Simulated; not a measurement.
## Al_i (4-fold void) in AlN (F-43m), charge +2

Wanted: the geometry of Al_i (4-fold void) at charge +2 in AlN (F-43m), and the states that it brings. We take a cell of 54 host atoms with 1 Al put in.

Main program and level: unnamed code; plane-wave PAW DFT, r2SCAN; relaxation and single points of a defect supercell at fixed charge in a uniform background.

### Step 1. The starting structure

The cell holds 55 atoms: 28 Al and 27 N. Its edges and angles: a = 9.270 Å, b = 9.270 Å, c = 9.270 Å, α = 60.0°, β = 60.0°, γ = 60.0°. It derives from AlN (space group F-43m). Nearest the centre at fractional (0.250, 0.917, 0.250): Al55 at 0.00 Å, Al21 at 1.89 Å, Al3 at 1.89 Å, Al19 at 1.89 Å, Al33 at 1.89 Å, N4 at 2.18 Å, N20 at 2.18 Å, N2 at 2.18 Å. The cell carries charge +2.

Coordinates:

```xyz
55
Lattice="0.0000 6.5546 6.5546 6.5546 0.0000 6.5546 6.5546 6.5546 0.0000" Properties=species:S:1:pos:R:3 pbc="T T T"
Al    0.0000    0.0000    0.0000
N     1.0924    1.0924    1.0924
Al    2.1849    2.1849    0.0000
N     3.2773    3.2773    1.0924
Al    4.3698    4.3698    0.0000
N     5.4622    5.4622    1.0924
Al    2.1849    0.0000    2.1849
N     3.2773    1.0924    3.2773
Al    4.3698    2.1849    2.1849
N     5.4622    3.2773    3.2773
Al    6.5546    4.3698    2.1849
N     7.6471    5.4622    3.2773
Al    4.3698    0.0000    4.3698
N     5.4622    1.0924    5.4622
Al    6.5546    2.1849    4.3698
N     7.6471    3.2773    5.4622
Al    8.7395    4.3698    4.3698
N     9.8320    5.4622    5.4622
Al    0.0000    2.1849    2.1849
N     1.0924    3.2773    3.2773
Al    2.1849    4.3698    2.1849
N     3.2773    5.4622    3.2773
Al    4.3698    6.5546    2.1849
N     5.4622    7.6471    3.2773
Al    2.1849    2.1849    4.3698
N     3.2773    3.2773    5.4622
Al    4.3698    4.3698    4.3698
N     5.4622    5.4622    5.4622
Al    6.5546    6.5546    4.3698
N     7.6471    7.6471    5.4622
Al    4.3698    2.1849    6.5546
N     5.4622    3.2773    7.6471
Al    6.5546    4.3698    6.5546
N     7.6471    5.4622    7.6471
Al    8.7395    6.5546    6.5546
N     9.8320    7.6471    7.6471
Al    0.0000    4.3698    4.3698
N     1.0924    5.4622    5.4622
Al    2.1849    6.5546    4.3698
N     3.2773    7.6471    5.4622
Al    4.3698    8.7395    4.3698
N     5.4622    9.8320    5.4622
Al    2.1849    4.3698    6.5546
N     3.2773    5.4622    7.6471
Al    4.3698    6.5546    6.5546
N     5.4622    7.6471    7.6471
Al    6.5546    8.7395    6.5546
N     7.6471    9.8320    7.6471
Al    4.3698    4.3698    8.7395
N     5.4622    5.4622    9.8320
Al    6.5546    6.5546    8.7395
N     7.6471    7.6471    9.8320
Al    8.7395    8.7395    8.7395
N     9.8320    9.8320    9.8320
Al    7.6471    3.2773    7.6471
```

Screening for the image-charge correction: ε∞ = 4.64, ε0 = 8.52, computed on the host (DFPT, PBEsol, on the r2SCAN cell), and a cell off the functional's own equilibrium shifts the ionic part.

The cell's shortest repeat is 9.3 Å.

The run is spin-polarised, with the moment locked to 1 μB.

### Step 2. Geometry, r2SCAN

Each atom starts 0.05 Å or so off its site in a random direction: a symmetric start keeps its symmetry, and would miss off-centre moves and Jahn–Teller distortions. Forces are taken at one point at (¼, ¼, ¼). The cell holds 2 electrons fewer than the neutral one, with a uniform background that keeps it neutral on the whole. The electron count is odd, so at least one spin is unpaired; this run locks the moment at 1 μB.

qp2_M1.relax/input.yaml reads:

```yaml
crystal:
  lattice:
    - [0.0, 2.18487925, 2.18487925]
    - [2.18487925, 0.0, 2.18487925]
    - [2.18487925, 2.18487925, 0.0]
  atoms:
    - { symbol: Al, position: [0.0, 0.0, 0.0] }
    - { symbol: "N", position: [0.25, 0.25, 0.25] }
  supercell: [3, 3, 3]
  defects: [{ interstitial: { symbol: Al, position: [0.25, 0.916667, 0.25] } }]
total_charge: 2
basis:
  ecutwfc: 500
  xc_grid: 2
hamiltonian:
  xc: r2scan
kpoints:
  mp_grid: { grid: [1, 1, 1], shift: [0.25, 0.25, 0.25] }
magnetization:
  spin_polarized: true
  initial_magnetization: 1
  spin_locking: { lock_magnetization: hard }
scf:
  occupations: { method: fixed }
  max_iter: 100
output:
  forces: true
  charged_corrections: { epsilon: 4.64, static_epsilon: 8.52 }
relax:
  f_tol: 0.02
  max_steps: 80
  random_displacement: { amplitude: 0.05, seed: 7516 }
checkpoint:
  write: "../qp2_M1.relax.run"
  compress: false
  write_wavefunctions: true
  write_every: 100000
```

Run with:

```
> dft run input.yaml --threads 4 --pin off --max-ram 7536MiB --backend cpu --events-out ev --progress --plain --runs-dir out
```

Numbers of over 12 decimals in the logs are rounded to 6 here.

Output:

```text
[... repeated set-up lines and file paths are left out, and long positions are rounded to six places ...]
Warning: This run holds its total moment fixed (magnetization.spin_locking.lock_magnetization: hard) and mixes its density by anderson or broyden (scf.mixing.algorithm, typed or taken by auto). [...]
Engine: dft, aarch64-unknown-linux-gnu
Pseudopotentials: kind: paw
Pseudopotential: Al, paw, valence charge 3, recommended cutoff 500 eV (meta_gga), Al.paw
Pseudopotential: N, paw, valence charge 5, recommended cutoff 500 eV (meta_gga), N.paw
Functional definition: r2SCAN
  parameter k0 = 0.174
  parameter k1 = 0.065
  parameter a1 = 4.9479
  exchange = r2scan_x(k0 = k0, k1 = k1, a1 = a1)
  correlation = r2scan_c
Crystal: 55 atoms, lattice volume = 563.217 Å³
Basis set: ecut = 500 eV, 14331 PW (Γ), exchange–correlation on 144×144×144 points (8 copies of the dense FFT grid, shifted against one another)
Bands: 164, of which v1, the nominal top of the filled ones, is band 109 counted from 1 (108 counted from 0)
Symmetry: 1 space group operations
k-points: 1
Non-local potential: Al, projectors of the file, l = 0: 2, l = 1: 2, l = 2: 1
Non-local potential: N, projectors of the file, l = 0: 2, l = 1: 2, l = 2: 1
PAW form: soft (Blöchl's): semilocal exchange-correlation on the pseudo side does not see the compensation charge
PAW frozen core: Al, regenerated for the run's functional (the file was generated under x = pbe(κ = 0.804, μ = 0.219515), c = pbe(β = 0.066725))
PAW frozen core: N, regenerated for the run's functional (the file was generated under x = pbe(κ = 0.804, μ = 0.219515), c = pbe(β = 0.066725))
PAW one-centre angular grid: Al, 302 points (default); XC on 160 Gauss nodes
PAW one-centre angular grid: N, 302 points (default); XC on 160 Gauss nodes
Initial density: superposition of atomic densities (chi_scale 0.1, normalization cell, long waves kept (reshape's long-wave potential 0.14 eV rms))
Starting moments: Σ|m| = 1 μB on 55 of 55 sites
Initial wavefunctions: pseudopotential atomic-orbital guess
Functional: x = r2scan, c = r2scan; τ floored in thin density (d = 2e-4 eV/Å³)
SCF iter   1: F=—  HF=-25639.529748 eV  |F-HF|=—  |Δ(HF+E_count)|=         —  Δρ=7.18e-2 (↑7.17e-2 ↓7.18e-2)  dr2=1.43e2  dr2_τ=4.10e0  dr2_m=8.68e-2  M=1.000 μB ∫|m|=1.009 μB  β_m=1.20  ethr=3.10e-3  ⟨swp⟩=5.0  Hψ=1086  notcnv=0  defer=106
preconditioner: auto → Resta (q_TF=auto, 2.327 Å⁻¹)  ε∞=3.3  [insulator: Δε(μ)=2.488 eV  Ē_g=15.251 eV  n_scr=112 (ndim 8)  ℏωp=23.0 eV  f_vac=0.000  ε∞_Penn≈3.3]
spin=Collinear: Resta preconditioning applied to the charge; magnetization (m = ρ↑ − ρ↓) channel mixes plain (no charge-response kernel on spin).
SCF iter   2: F=—  HF=-25610.788014 eV  |F-HF|=—  |Δ(HF+E_count)|=    2.87e1  Δρ=3.66e-2 (↑3.66e-2 ↓3.66e-2)  dr2=3.84e1  dr2_τ=3.61e-1  dr2_m=1.54e-3  M=1.000 μB ∫|m|=1.108 μB  β_m=1.20  ethr=3.10e-3  ⟨swp⟩=3.0  Hψ=584  notcnv=0  defer=103  κ⁻¹=1.0e0(r=1)
SCF iter   3: F=—  HF=-25605.773795 eV  |F-HF|=—  |Δ(HF+E_count)|=    5.01e0  Δρ=1.83e-2 (↑1.83e-2 ↓1.82e-2)  dr2=5.00e0  dr2_τ=5.08e-2  dr2_m=9.32e-4  M=1.000 μB ∫|m|=1.131 μB  β_m=1.20  ethr=3.10e-3  ⟨swp⟩=3.0  Hψ=524  notcnv=0  defer=105  κ⁻¹=6.3e-2(r=2)
SCF iter   4: F=—  HF=-25606.266280 eV  |F-HF|=—  |Δ(HF+E_count)|=   4.92e-1  Δρ=1.22e-2 (↑1.22e-2 ↓1.21e-2)  dr2=1.75e0  dr2_τ=2.52e-2  dr2_m=3.35e-4  M=1.000 μB ∫|m|=1.119 μB  β_m=1.20  ethr=2.30e-3  ⟨swp⟩=2.0  Hψ=293  notcnv=0  defer=105  κ⁻¹=6.3e-3(r=3)
SCF iter   5: F=—  HF=-25606.429166 eV  |F-HF|=—  |Δ(HF+E_count)|=   1.63e-1  Δρ=1.62e-3 (↑1.56e-3 ↓1.62e-3)  dr2=5.25e-2  dr2_τ=7.98e-4  dr2_m=5.69e-4  M=1.000 μB ∫|m|=1.097 μB  β_m=1.20  ethr=8.08e-4  ⟨swp⟩=3.0  Hψ=416  notcnv=0  defer=106  κ⁻¹=8.7e-5(r=4)
SCF iter   6: F=—  HF=-25606.426054 eV  |F-HF|=—  |Δ(HF+E_count)|=   3.11e-3  Δρ=8.43e-4 (↑8.37e-4 ↓8.43e-4)  dr2=1.33e-2  dr2_τ=1.70e-4  dr2_m=2.39e-4  M=1.000 μB ∫|m|=1.102 μB  β_m=1.20  ethr=2.42e-5  ⟨swp⟩=3.0  Hψ=456  notcnv=0  defer=107  κ⁻¹=8.3e-5(r=5)
SCF iter   7: F=—  HF=-25606.429092 eV  |F-HF|=—  |Δ(HF+E_count)|=   3.04e-3  Δρ=3.71e-4 (↑3.41e-4 ↓3.71e-4)  dr2=1.97e-3  dr2_τ=2.62e-5  dr2_m=1.77e-5  M=1.000 μB ∫|m|=1.103 μB  β_m=1.20  ethr=6.12e-6  ⟨swp⟩=3.0  Hψ=402  notcnv=0  defer=107  κ⁻¹=6.5e-6(r=6)
SCF iter   8: F=—  HF=-25606.429010 eV  |F-HF|=—  |Δ(HF+E_count)|=   8.24e-5  Δρ=2.40e-4 (↑2.31e-4 ↓2.40e-4)  dr2=7.68e-4  dr2_τ=9.72e-6  dr2_m=4.89e-6  M=1.000 μB ∫|m|=1.101 μB  β_m=1.20  ethr=9.07e-7  ⟨swp⟩=2.0  Hψ=439  notcnv=0  defer=107  κ⁻¹=2.9e-6(r=7)
SCF iter   9: F=—  HF=-25606.429242 eV  |F-HF|=—  |Δ(HF+E_count)|=   2.32e-4  Δρ=5.31e-5 (↑5.24e-5 ↓5.31e-5)  dr2=6.71e-5  dr2_τ=1.23e-6  dr2_m=7.63e-7  M=1.000 μB ∫|m|=1.100 μB  β_m=1.20  ethr=3.54e-7  ⟨swp⟩=2.0  Hψ=391  notcnv=0  defer=107  κ⁻¹=2.2e-7(r=8)
SCF iter  10: F=—  HF=-25606.429239 eV  |F-HF|=—  |Δ(HF+E_count)|=   2.53e-6  Δρ=2.73e-5 (↑2.73e-5 ↓2.56e-5)  dr2=9.53e-6  dr2_τ=2.69e-7  dr2_m=7.41e-8  M=1.000 μB ∫|m|=1.100 μB  β_m=1.20  ethr=4.61e-9  ⟨swp⟩=2.0  Hψ=913  notcnv=0  κ⁻¹=3.3e-7(r=8)
SCF iter  11: F=—  HF=-25606.429238 eV  |F-HF|=—  |Δ(HF+E_count)|=   1.77e-6  Δρ=1.54e-5 (↑1.46e-5 ↓1.54e-5)  dr2=2.25e-6  dr2_τ=6.99e-8  dr2_m=3.03e-8  M=1.000 μB ∫|m|=1.100 μB  β_m=1.20  ethr=4.39e-9  ⟨swp⟩=3.0  Hψ=763  notcnv=0  κ⁻¹=4.2e-7(r=8)
SCF iter  12: F=-25606.429237 eV  HF=-25606.429237 eV  |F-HF|=8.40e-8  |Δ(HF+E_count)|=   3.02e-7  Δρ=6.77e-6 (↑6.77e-6 ↓6.61e-6)  dr2=4.14e-7  dr2_τ=1.40e-8  dr2_m=7.77e-9  M=1.000 μB ∫|m|=1.100 μB  ethr=1.04e-9  ⟨swp⟩=3.0  Hψ=637  notcnv=0
SCF 1 converged in 12 iterations: F = -25606.429237 eV  dr2 = 4.14e-7
  greatest PAW one-centre occupation: 0.850 electrons in one spin orbital (limit 2), on the Al atom at site 54 (counted from 0), in its partial waves of l = 0
relax step   1: F+E_penalty+E_count = -25606.42923744 eV  Δ(F+E_penalty+E_count) = +0.000e0 eV  max|allowed force component| = 9.202e0 eV/Å  Δτ_max = 0.0000 Å  (12 SCF iters, dr2 threshold 1.00e-5 eV, accepted)
[... the SCF cycles and remarks between the steps are left out from here to the last step ...]
relax step   2: F+E_penalty+E_count = -25614.02501230 eV  Δ(F+E_penalty+E_count) = -7.596e0 eV  max|allowed force component| = 3.194e0 eV/Å  Δτ_max = 0.1953 Å  (8 SCF iters, dr2 threshold 1.00e-4 eV, accepted)
relax step   3: F+E_penalty+E_count = -25615.48789926 eV  Δ(F+E_penalty+E_count) = -1.463e0 eV  max|allowed force component| = 1.536e0 eV/Å  Δτ_max = 0.2000 Å  (10 SCF iters, dr2 threshold 1.00e-4 eV, accepted)
[...]
relax step  17: F+E_penalty+E_count = -25616.63924668 eV  Δ(F+E_penalty+E_count) = -3.259e-4 eV  max|allowed force component| = 2.598e-2 eV/Å  Δτ_max = 0.0030 Å  (7 SCF iters, accepted)
relax step  18: F+E_penalty+E_count = -25616.63897003 eV  Δ(F+E_penalty+E_count) = +2.766e-4 eV  max|allowed force component| = 3.941e-2 eV/Å  Δτ_max = 0.0080 Å  (7 SCF iters, rejected (line search))
SCF iter   1: F=—  HF=-25616.639648 eV  |F-HF|=—  |Δ(HF+E_count)|=         —  Δρ=1.31e-4 (↑1.31e-4 ↓1.25e-4)  dr2=4.73e-4  dr2_τ=2.56e-4  dr2_m=3.42e-6  M=1.000 μB ∫|m|=1.097 μB  β_m=1.20  ethr=2.09e-6  ⟨swp⟩=5.0  Hψ=653  notcnv=0  defer=107
SCF iter   2: F=—  HF=-25616.639574 eV  |F-HF|=—  |Δ(HF+E_count)|=   7.42e-5  Δρ=8.66e-5 (↑8.63e-5 ↓8.66e-5)  dr2=2.08e-4  dr2_τ=8.90e-7  dr2_m=5.30e-8  M=1.000 μB ∫|m|=1.097 μB  β_m=1.20  ethr=2.18e-7  ⟨swp⟩=2.0  Hψ=427  notcnv=0  defer=105  κ⁻¹=1.0e0(r=1)
SCF iter   3: F=—  HF=-25616.639544 eV  |F-HF|=—  |Δ(HF+E_count)|=   3.06e-5  Δρ=4.58e-5 (↑4.58e-5 ↓4.55e-5)  dr2=4.78e-5  dr2_τ=2.59e-7  dr2_m=3.00e-8  M=1.000 μB ∫|m|=1.096 μB  β_m=1.20  ethr=9.56e-8  ⟨swp⟩=2.0  Hψ=359  notcnv=0  defer=103  κ⁻¹=1.5e-1(r=2)
SCF iter   4: F=—  HF=-25616.639308 eV  |F-HF|=—  |Δ(HF+E_count)|=   2.36e-4  Δρ=1.98e-5 (↑1.91e-5 ↓1.98e-5)  dr2=6.42e-6  dr2_τ=6.12e-8  dr2_m=8.02e-9  M=1.000 μB ∫|m|=1.097 μB  β_m=1.20  ethr=2.20e-8  ⟨swp⟩=2.0  Hψ=386  notcnv=0  defer=103  κ⁻¹=6.5e-3(r=3)
SCF iter   5: F=—  HF=-25616.639308 eV  |F-HF|=—  |Δ(HF+E_count)|=   5.04e-7  Δρ=7.43e-6 (↑7.43e-6 ↓7.05e-6)  dr2=9.76e-7  dr2_τ=6.39e-9  dr2_m=7.26e-9  M=1.000 μB ∫|m|=1.097 μB  β_m=1.20  ethr=2.96e-9  ⟨swp⟩=2.0  Hψ=386  notcnv=0  defer=103  κ⁻¹=6.8e-4(r=4)
SCF iter   6: F=—  HF=-25616.639308 eV  |F-HF|=—  |Δ(HF+E_count)|=   1.34e-7  Δρ=3.70e-6 (↑3.47e-6 ↓3.70e-6)  dr2=2.38e-7  dr2_τ=2.04e-9  dr2_m=4.28e-9  M=1.000 μB ∫|m|=1.097 μB  β_m=1.20  ethr=4.50e-10  ⟨swp⟩=2.0  Hψ=413  notcnv=0  defer=103  κ⁻¹=4.6e-4(r=5)
SCF iter   7: F=-25616.639308 eV  HF=-25616.639308 eV  |F-HF|=6.21e-9  |Δ(HF+E_count)|=   6.26e-8  Δρ=1.03e-6 (↑1.03e-6 ↓1.03e-6)  dr2=1.55e-8  dr2_τ=2.06e-10  dr2_m=1.50e-10  M=1.000 μB ∫|m|=1.097 μB  ethr=4.61e-11  ⟨swp⟩=3.0  Hψ=770  notcnv=0
SCF 19 converged in 7 iterations: F = -25616.639308 eV  dr2 = 1.55e-8
relax step  19: F+E_penalty+E_count = -25616.63930822 eV  Δ(F+E_penalty+E_count) = -6.154e-5 eV  max|allowed force component| = 7.172e-3 eV/Å  Δτ_max = 0.0013 Å  (7 SCF iters, accepted)
NSCF: frozen V_eff on 1 k-points
the band table was solved once a step of the walk had ended and its energy, with any forces and stress, was formed, with the checks that follow a solve (1918 applications of the Hamiltonian). They found nothing against the state; [...]
iter 1 solved again at ethr=7.14e-12 eV; its pass at ethr=3.10e-3 eV (dr2=1.55e-8 eV) is discarded
SCF iter   1: F=—  HF=-25616.639308 eV  |F-HF|=—  |Δ(HF+E_count)|=         —  Δρ=1.03e-6 (↑1.03e-6 ↓1.03e-6)  dr2=1.55e-8  dr2_τ=2.06e-10  dr2_m=1.50e-10  M=1.000 μB ∫|m|=1.097 μB  β_m=1.20  ethr=7.14e-12  ⟨swp⟩=1.0  Hψ=914  notcnv=0
SCF iter   2: F=-25616.639308 eV  HF=-25616.639308 eV  |F-HF|=3.75e-9  |Δ(HF+E_count)|=   4.23e-9  Δρ=7.53e-7 (↑7.50e-7 ↓7.53e-7)  dr2=8.57e-9  dr2_τ=9.20e-11  dr2_m=6.08e-12  M=1.000 μB ∫|m|=1.097 μB  ethr=7.13e-12  ⟨swp⟩=2.5  Hψ=554  notcnv=0
SCF 20 converged in 2 iterations: F = -25616.639308 eV  dr2 = 8.57e-9
NSCF: frozen V_eff on 1 k-points
the band table was solved once a step of the walk had ended and its energy, with any forces and stress, was formed, with the checks that follow a solve (1289 applications of the Hamiltonian). They found nothing against the state; [...]
SCF converged after 2 iterations
Stability not checked: this state was not tested for a lower state beside it, because the mixer in use, unlike msr1, does not test its closes by its own steps (another_mixer; see scf.mixing.algorithm and scf.lower_state_search)
Magnetization: 1.0000 μB (109.0000 up, 108.0000 down)
Absolute magnetization: 1.1048 μB (∫|ρ↑−ρ↓|, with the PAW one-centre terms)
Spin contamination: 0.0043 ħ² per cell (⟨S²⟩ above its minimum at these occupations)
Per-site moments (μB) at R_I (Å): [(0.00615616, 0.772600), (0.032958, 0.775159), (0.00105422, 0.728855), [... 52 left out ...]
Free energy (F): -25616.639308 eV
Harris-Foulkes:  -25616.639308 eV  (|F-HF|=3.75e-9)
Internal energy: -25616.639308 eV  (E = F + TS)
E sigma→0 (E₀):  -25616.639308 eV
Fermi energy:    9.853704 (↑ 9.853704, ↓ 7.004702) eV
--- Per-component energies (eV) ---
  E_band       = 363.432377
  E_kinetic    = 4359.580690
  E_local      = -6033.184162  (includes V_loc(G=0)·N_el)
  E_nonlocal   = 1473.488024
  E_hartree    = 2130.745482
  E_xc         = -2694.138971
  E_vxc        = -3231.684638  (∫ρ·V_xc dr)
  E_paw        = -16740.567348  (= ΣΔE_a)
  E_vpaw       = -639.310090  (= ΣTr[D̂ρ^β])
  E_aug_tail   = 0.000463  (compensation charges beyond the density's cutoff)
  E_vtau       = 173.051142  (kinetic-family band-sum trace: ∫τ·v_τ [+ j·A + Jᵃ·Aᵃ] dr)
  E_ewald      = -8110.082216
  E_core_change = -2.481269  (= ΣΔE_core)
  E_smearing   = -0.000000  (= −TS)
  E_closure    = 0.000000  (closes the sum)
  E_deformation_potential = 35.281072  (in the stress; not in F)
  Σ components = -25616.639308   (vs F -25616.639308, Δ=0.00e0)
--- Forces (eV/Å), atoms counted from 1 ---
  atom   1  Al    -0.00027921    -0.00024884    -0.00066969
  atom   2  N     -0.00010407    -0.00014344     0.00093793
  atom   3  Al     0.00101880    -0.00039832     0.00084844
  atom   4  N      0.00053011     0.00077945    -0.00007808
  [... 11 atoms left out ...]
  atom  16  N     -0.00008259    -0.00004636     0.00358196
  [... 2 atoms left out ...]
  atom  19  Al     0.00056632    -0.00203517    -0.00103818
  atom  20  N      0.00009280    -0.00175647     0.00098850
  atom  21  Al     0.00526771     0.00012562     0.00471714
  [... 11 atoms left out ...]
  atom  33  Al     0.00055171     0.00063630    -0.00078800
  atom  34  N     -0.00026831    -0.00231033     0.00016804
  [... 20 atoms left out ...]
  atom  55  Al    -0.00463193     0.00734719    -0.00379246
  max |Σ_I F_I| component: 2.49e-2 eV/Å
--- Charged-cell corrections in eV (Makov–Payne, q = +2.000 e, ε = 8.520) ---
  F (periodic)     = -25616.639308  (uncorrected; the corrections below are reported, never added to it)
  E_corr1          = +1.182197  (monopole, q²α_M/2εL)
  F Makov-Payne    = -25615.457111  (F + E_corr1; no measured alignment; for a localised charge, not one spread in a band: unchecked)
  no potential alignment in this run, which stands beside a crystal: run the host's input off dft write-host-input, and read the two finished runs by dft place-levels (neither reads a slab, a wire or a sheet, whose cell leaves a vacuum)
--- Band table (eV) ---
  k-point 0 ↑: bands = ["-9.0414", "-8.2949", "-7.8817", "-7.8398", [... 156 left out ...] "18.4368", "18.6619", "18.7503", "18.9376"]
  k-point 0 ↓: bands = ["-9.0052", "-8.2638", "-7.8523", "-7.7997", [... 156 left out ...] "18.5630", "18.7252", "18.8218", "19.0074"]
--- Relaxed structure (19 steps of the walk, 16 accepted, 0 SCFs on fresh bases) ---
  F+E_penalty+E_count = -25616.63930822 eV   max|allowed force component| = 7.172e-3 eV/Å
  atoms:
    - { symbol: Al, position: [0.002998, -0.008818, -0.005427] }
    - { symbol: N, position: [0.094066, 0.073148, 0.097037] }
    - { symbol: Al, position: [-0.022164, -0.003786, 0.350605] }
    - { symbol: N, position: [0.098129, 0.072810, 0.406287] }
    [... 11 atoms left out ...]
    - { symbol: N, position: [0.081845, 0.748606, 0.418381] }
    [... 2 atoms left out ...]
    - { symbol: Al, position: [0.309028, -0.024340, -0.060646] }
    - { symbol: N, position: [0.419884, 0.086570, 0.107473] }
    - { symbol: Al, position: [0.346132, 0.012411, 0.359613] }
    [... 11 atoms left out ...]
    - { symbol: Al, position: [0.329560, 0.644827, 0.350498] }
    - { symbol: N, position: [0.406254, 0.764672, 0.406510] }
    [... 20 atoms left out ...]
    - { symbol: Al, position: [0.284096, 0.951663, 0.202476] }
```

Wall time 4.3 min (4 threads of Arm Neoverse V2, shared host); peak memory 1.8 GiB; 17 min of CPU time.

Relaxation path:

```
step  energy less that of the first step (eV)  largest force component (eV/Å)
   1                                   0.0000                          9.2022
   2                                  -7.5958                          3.1941
   3                                  -9.0587                          1.5356
   4                                  -9.3096                          0.8757
   5                                  -9.5459                          0.9788
   6                                  -9.1012                          2.1844
   7                                  -9.7914                          0.6431
   8                                  -9.8707                          0.4625
   9                                  -9.9181                          0.3246
  10                                 -10.0148                          0.4695
  11                                 -10.0595                          0.6470
  12                                 -10.1811                          0.2743
  13                                 -10.1951                          0.3270
  14                                 -10.2026                          0.1608
  15                                 -10.0199                          0.9965
  16                                 -10.2097                          0.0510
  17                                 -10.2100                          0.0260
  18                                 -10.2097                          0.0394
  19                                 -10.2101                          0.0072
```

Relaxation steps 6, 15, 18 were tried and not accepted.

The atoms that moved most (Å, from the sites as typed, ahead of the random displacement):

```
atom      dx      dy      dz  length
Al19  -0.557  -0.556  -0.319   0.849
Al55  -0.082  -0.087   0.452   0.468
Al21   0.254   0.257   0.165   0.397
 N20   0.180   0.180   0.042   0.258
 N22   0.124   0.124   0.148   0.230
 Al3   0.089  -0.031  -0.170   0.195
Al33  -0.030   0.088  -0.168   0.193
 N32   0.162   0.023   0.004   0.164
```

The largest force component ends at 0.0072 eV/Å, within the tolerance of 0.02 eV/Å. The energy fell by 10.21 eV, counted from the randomly displaced start.

Neighbours of Al55 at the end:

```
atom  distance (Å)
 N20         1.813
  N2         1.991
 N32         1.995
  N4         2.175
Al21         2.180
 N34         2.183
Al19         2.235
 Al3         2.369
Al33         2.372
```

[end of part 1 of 2]

[Logs are printed without paths, hosts, clocks, repeated set-up lines and the standing remarks that a program may print on its own settings, such as how far it seeks lower states.]

[Hosts, paths, dates, database ids (printed as entryN), source tags and the programs' standing remarks are cut or masked in the printed files.]

[A defect's name tells the site on which it was built; relaxed atoms can leave that site.]

[For some hosts the program warned that the k-mesh of the response run may be too coarse for force constants and the static dielectric constant; such warnings are not shown here.]
